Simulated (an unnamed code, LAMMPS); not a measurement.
## Free surface of ionic liquid triethylsulfonium formate with water at 260 K (81 atoms): a reference run and its variants

The cell holds 81 atoms: 21 C, 3 S, 50 H and 7 O. Cell: a = 8.391 Å, b = 8.391 Å, c = 21.104 Å, α = 90.0°, β = 90.0°, γ = 90.0°. 3 triethylsulfonium, 3 formate, 1 H2O placed at random, at 1.08 g/cm³, as a film with 10 Å of vacuum; overlaps pushed apart, then 10 ps at 340 K with MMFF94 bonds, angles, torsions, charges and radii (Halgren, J. Comput. Chem. 17, 490 (1996)) in harmonic and 12-6 forms; SPC/E water (Berendsen, Grigera and Straatsma, J. Phys. Chem. 91, 6269 (1987)); charges of ions scaled by 0.8. Snapshot after 30 ps at 260 K and fixed volume. Vacuum lies along c.

Geometry: as in the input.

Reference run: Kohn-Sham DFT, PBE+D4, PAW (set soft_2), plane waves (unnamed code), cutoff 420 eV, Γ point, fixed occupations.

* r.m.s. force component: 0.8283 eV/Å
* gap (highest filled to lowest empty level): 2.114 eV
* SCF cycles: 10
* time: 11 s on 4 threads of Arm Neoverse V2, shared host

Q: Estimate how much each variant changes the results, and its time and memory.
- support functions medium
- functional PBEsol+D4
- isolated slab (cell lengthened by the program)
- functional LDA (no dispersion)
- dispersion D3(BJ)
- cutoff 350 eV
- cutoff 250 eV
- functional BLYP+D4
- hamiltonian.xc = "revpbe" and magnetization.spin_polarized = true

Each row is set against the plane-wave reference (Kohn-Sham DFT, PBE+D4, PAW (set soft_2), plane waves; r.m.s. force component 0.828 eV/Å). Energies are set beside the reference only for runs with its functional, potentials and electron count. Times are for 4 threads of Arm Neoverse V2, shared host. The reference's time includes ELF and grids, which some other runs skip.

| run | Δ force, r.m.s. (meV/Å) | share of r.m.s. force (%) | Δ energy (meV/atom) | Δ gap (eV) | cycles | time | host memory (GiB) |
| --- | --- | --- | --- | --- | --- | --- | --- |
| reference | - | - | - | - | 10 | 11 s | 1.2 |
| support functions medium | 6.05 | 0.731 | -3.69 | -1.0e-4 | 18 | 1.9 min | 3.1 |
| functional PBEsol+D4 | 123 | 14.8 | - | 0.028 | 10 | 9.7 s | 1.2 |
| isolated slab (cell lengthened by the program) | 11.7 | 1.42 | 0.233 | -0.302 | 10 | 37 s | 2.6 |
| functional LDA (no dispersion) | 245 | 29.5 | - | 0.0609 | 10 | 8.5 s | 1.1 |
| dispersion D3(BJ) | 2.65 | 0.320 | - | 0 | 10 | 9 s | 1.2 |
| cutoff 350 eV | 25.2 | 3.04 | 21.2 | 0.0031 | 10 | 8.2 s | 1.0 |
| cutoff 250 eV | 153 | 18.5 | 344 | 0.018 | 10 | 5.6 s | 0.72 |
| functional BLYP+D4 | 126 | 15.2 | - | 0.0169 | 11 | 11 s | 1.2 |
| hamiltonian.xc = "revpbe" and magnetization.spin_polarized = true § | 60.5 | 7.31 | - | -0.0266 | 12 | 11 s | 1.5 |

§ No starting moments were typed, so this run doesn't test for magnetism.

Among the changes of functional, dispersion, potentials or spin set against this reference that can be judged, functional LDA (no dispersion) moves the forces most, by 245 meV/Å r.m.s. (30 %). Left aside here: hamiltonian.xc = "revpbe" and magnetization.spin_polarized = true (61 meV/Å). Among numerical settings the force difference runs from 6.1 meV/Å (support functions medium) to 153 meV/Å (cutoff 250 eV). At 81 atoms the run with support functions medium takes roughly 11 times the time of plane waves (whose run also made extra analyses, so the like-for-like ratio is larger), in 18 SCF cycles against 10. In energy the support functions at preset levels lie below plane waves at 420 eV. Their grid holds more waves than that cutoff, so part of the difference is likely the reference's own basis error. 

[Hosts, paths, dates, database ids (printed as entryN), source tags and the programs' standing remarks are cut or masked in the printed files.]

[The MMFF94 radii named for the starting cell were scaled by 0.96; in molecules described by MMFF94, hydrogen bound to N, O or S took a small fixed 12-6 site in their place.]
